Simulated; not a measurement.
# Second-order optical response of CdBr2 (model structure)

How strongly does CdBr2 (model structure) double the frequency of light? The structure is a model built here, which may or may not match a known phase.

Program: an electronic-structure code. Level of theory: DFT, PBE, plane-wave PAW, default files, scalar-relativistic, independent-particle optical response without local fields. Results are calculated unless marked as measured.

Report form: the programs' logs are mostly left out.

### 1. The structure

The cell holds 3 atoms: 1 Cd and 2 Br. Its edges and angles: a = 4.457 Å, b = 4.457 Å, c = 30.085 Å, α = 90.0°, β = 90.0°, γ = 90.0°. All Cl replaced by Br in a single layer of CdCl2. Vacuum lies along c. The height across the vacuum is the one that the program set for its solve, not the one typed.

Coordinates:

```cif
data_structure
_symmetry_space_group_name_H-M 'P 1'
_symmetry_Int_Tables_number 1
_cell_length_a 4.4567
_cell_length_b 4.4567
_cell_length_c 30.0850
_cell_angle_alpha 90.000
_cell_angle_beta 90.000
_cell_angle_gamma 90.000
_cell_volume 597.54
loop_
_atom_site_label
_atom_site_type_symbol
_atom_site_fract_x
_atom_site_fract_y
_atom_site_fract_z
_atom_site_occupancy
Cd1 Cd 0.00000 0.00000 0.31369 1
Br2 Br 0.50000 0.00000 0.26146 1
Br3 Br 0.00000 0.50000 0.36592 1
```

### 2. Relaxation

The structure was built or cut out here, so it is relaxed before any spectrum is computed.

This step: DFT, PBE, plane-wave PAW, default files, scalar-relativistic, relaxation.

input.yaml

```yaml
crystal:
  lattice:
    - [4.4566655, 0.0, 0.0]
    - [0.0, 4.4566655, 0.0]
    - [0.0, 0.0, 18.87485745]
  atoms:
    - { symbol: Cd, position: [0.0, 0.0, 0.5] }
    - { symbol: Br, position: [0.5, 0.0, 0.4167539] }
    - { symbol: Br, position: [0.0, 0.5, 0.5832461] }
  periodic: [true, true, false]
kpoints:
  mp_grid: { grid: [6, 6, 1] }
scf:
  occupations: { method: fermi_dirac, width: 0.05 }
hamiltonian:
  xc: pbe
  pseudopotentials: { kind: paw }
output:
  forces: true
  stress: true
relax:
  f_tol: 0.02
  max_steps: 50
  cell: {}
```

Command:

```
> dft run input.yaml --threads 4 --pin off --max-ram 8192MiB --backend cpu --events-out ev --progress --plain --runs-dir out
```

The job ended after 18 s (4 threads of Intel Xeon Platinum 8259CL at 2.50GHz (Skylake/Cascade Lake), shared host; peak memory 0.81 GiB).

With the open boundary the program solves in a cell lengthened to 30.1 Å along the normal; volumes below are of that cell.

Relaxation path:

```tsv
step	energy less that of the first step (eV)	largest force component (eV/Å)	volume (Å³)
1	0.0000	0.3604	597.54
2	-0.0484	0.1241	584.86
3	-0.0621	0.0502	575.75
4	-0.0862	0.0775	532.58
5	-0.0875	0.0035	532.49
6*	-0.0856	0.0034	532.49
```

Relaxation steps marked * repeat the geometry before them on a plane-wave basis chosen anew for their cell, so energy and pressure can jump there.

Forces are held to the 8 operations that the run works with; a distortion that breaks them can't arise in this run.

```tsv
cell as run	before	after	change
a (Å)	4.457	4.207	-5.6 %
b (Å)	4.457	4.207	-5.6 %
```

The atoms that moved most (Å, along periodic axes as changes of fractional coordinates times the final cell, across vacuum about the mean position):

```tsv
atom	dx	dy	dz	length
Br3	0.000	0.000	0.037	0.037
Br2	0.000	0.000	-0.037	0.037
```

The relaxed structure:

```
Cd Br
1.0
     4.20707    0.00000    0.00000
     0.00000    4.20707    0.00000
     0.00000    0.00000   30.08503
Cd Br
1 2
Cartesian
  0.0000 0.0000 9.4374
  2.1035 0.0000 7.8293
  0.0000 2.1035 11.0456
```

The relaxation ends with a largest force component of 0.0034 eV/Å.

### 3. Ground state and bands

The self-consistent density comes first; it also tells whether there is a gap, which decides the occupations and the need for a Drude term.

This step: DFT, PBE, plane-wave PAW, default files, scalar-relativistic, ground state.

input.yaml

```yaml
crystal:
  lattice:
    - [4.2070660855, 0.0, 0.0]
    - [0.0, 4.2070660855, 0.0]
    - [0.0, 0.0, 18.22]
  atoms:
    - { symbol: Cd, position: [0.0, 0.0, 0.5] }
    - { symbol: Br, position: [0.5, 0.0, 0.4117358653] }
    - { symbol: Br, position: [0.0, 0.5, 0.5882641347] }
kpoints:
  mp_grid: { grid: [6, 6, 1] }
  band_path:
    path: [[0.5, 0.5, 0.0], [0.0, 0.0, 0.0], [0.0, 0.5, 0.0], [0.5, 0.5, 0.0]]
    npoints: 20
scf:
  occupations: { method: fermi_dirac, width: 0.05 }
  n_extra_bands: 7
hamiltonian:
  xc: pbe
  pseudopotentials: { kind: paw }
output:
  forces: true
  stress: true
  populations: true
  write_bands: true
```

The job ended after 5.5 s (4 threads; peak memory 0.72 GiB).

Read-outs, printed or worked out from the files:

```
free energy                  : -13823.4018 eV
Fermi energy                 : -2.580 eV
gap by band count            : 3.060 eV
electrons                    : 34
symmetry operations          : 8
gap on the k-mesh            : 3.060 eV
gap on the path              : 3.060 eV
least direct gap on the path : 3.073 eV
```

There is a gap, 3.06 eV on the path.

### 4. Spectrum

The spectrum is a sum over vertical transitions between filled and empty bands at the fixed density, so many empty bands are needed.

This step: DFT, PBE, plane-wave PAW, default files, scalar-relativistic, independent-particle optical response without local fields.

input.yaml, the sections that differ from step 3:

```yaml
kpoints:
  mp_grid: { grid: [6, 6, 1] }
scf:
  occupations: { method: fixed }
output:
  optics:
    e_range: [0, 12]
    de: 0.05
    sigma: 0.15
    nscf_kmesh: { grid: [12, 12, 1] }
    bands: { spectra_wanted_up_to: 12 }
# crystal, hamiltonian: as in step 3
```

The job ended after 25 s (4 threads; peak memory 1.2 GiB).

Read-outs, printed or worked out from the files:

| Item | Value |
| --- | --- |
| static polarisability along x | 1.370 Å |
| onset (0.5 % absorbance, or the direct gap if higher) | 3.073 eV |
| strongest absorbance peak | 9.346 eV |
| peak absorbance | 13.91 % |
| least direct gap on the mesh | 3.073 eV |
| bands summed | 53 |
| spectra valid up to | 16.72 eV |
| program's estimate of the k-sum error in Im epsilon | 0.05 % |
| electrons in the f-sum | 15.94 |

Table of absorbance of the free sheet, E ∥ x or y by photon energy; read off at these points:

```tsv
photon energy (eV)	absorbance of the free sheet, E ∥ x or y (%)
2.500	0
2.750	0.00157
3.000	0.355
3.250	1.39
3.500	1.44
3.750	1.52
4.000	1.97
4.250	2.76
4.500	6.32
4.600	7.91
4.750	6.47
5.000	3.91
5.250	3.17
5.500	3.13
5.750	3.52
6.000	4.46
6.250	3.81
6.500	3.76
6.750	5.18
7.000	8.13
7.250	9.53
7.400	10.6
7.500	9.61
7.750	7.95
8.000	9.64
8.050	9.65
8.250	9.29
8.500	5.78
8.750	6.53
9.000	9.74
9.250	13.5
9.350	13.9
9.500	12.8
9.750	10.6
10.000	9.50
10.250	7.87
10.500	6.42
10.750	5.65
11.000	6.32
11.250	6.32
11.500	7.06
11.600	7.20
11.750	6.67
12.000	5.34
```

### 5. Second-order susceptibility

The static χ(2) follows from first-order wave functions by the 2n+1 theorem, local fields included.

This step: DFT, PBE, plane-wave PAW, default files, scalar-relativistic, static second-order response by perturbation theory.

input.yaml, the sections that differ from step 4:

```yaml
crystal:
  lattice:
    - [4.2070660855, 0.0, 0.0]
    - [0.0, 4.2070660855, 0.0]
    - [0.0, 0.0, 18.22]
  atoms:
    - { symbol: Cd, position: [0.0, 0.0, 0.5] }
    - { symbol: Br, position: [0.5, 0.0, 0.4117358653] }
    - { symbol: Br, position: [0.0, 0.5, 0.5882641347] }
  periodic: [true, true, false]
dielectric:
  raman: true
# kpoints, scf, hamiltonian: as in step 4
# output: removed
```

Elapsed: 5.3 min, on 4 threads; peak memory 2.1 GiB; 18 min of CPU time.

Read-outs, printed or worked out from the files:

| Property | Result |
| --- | --- |
| largest chi(2) component at low energy | 1.974 nm pm/V |

Static second-order susceptibility; symmetry ties some of these components together, cell value times cell height. Chi2, by row:

```tsv
component	χ(2) (nm·pm/V)
xxz	-1.97
yyz	1.97
```

### 6. Outcome

```yaml
gap_on_the_path: 3.06 eV
least_direct_gap_on_the_path: 3.07 eV
static_polarisability_along_x: 1.37 Å
onset_0p5_absorbance_or_the_direct_gap_if_higher: 3.07 eV
strongest_absorbance_peak: 9.35 eV
peak_absorbance: 13.9 %
largest_chi_2_component_at_low_energy_second_order_susceptibility: 1.97 nm pm/V
```

**Reading.** The largest component at low energy is 1.97 nm pm/V. In the base spectrum excitons and phonon-assisted transitions are missing, and so are local fields; PBE gaps are as a rule too small, which pulls the onset down and the polarisability up. In the base run ε includes the program's bounded estimate of what the bands above those summed add. In the base run the cell is 18.2 Å high, and the in-plane polarisability is (ε − 1) times that height over 4π; a run in another cell uses its own height.

[Logs are printed without paths, hosts, clocks, repeated set-up lines and the standing remarks that a program may print on its own settings, such as how far it seeks lower states.]

[Hosts, paths, dates, database ids (printed as entryN), source tags and the programs' standing remarks are cut or masked in the printed files.]
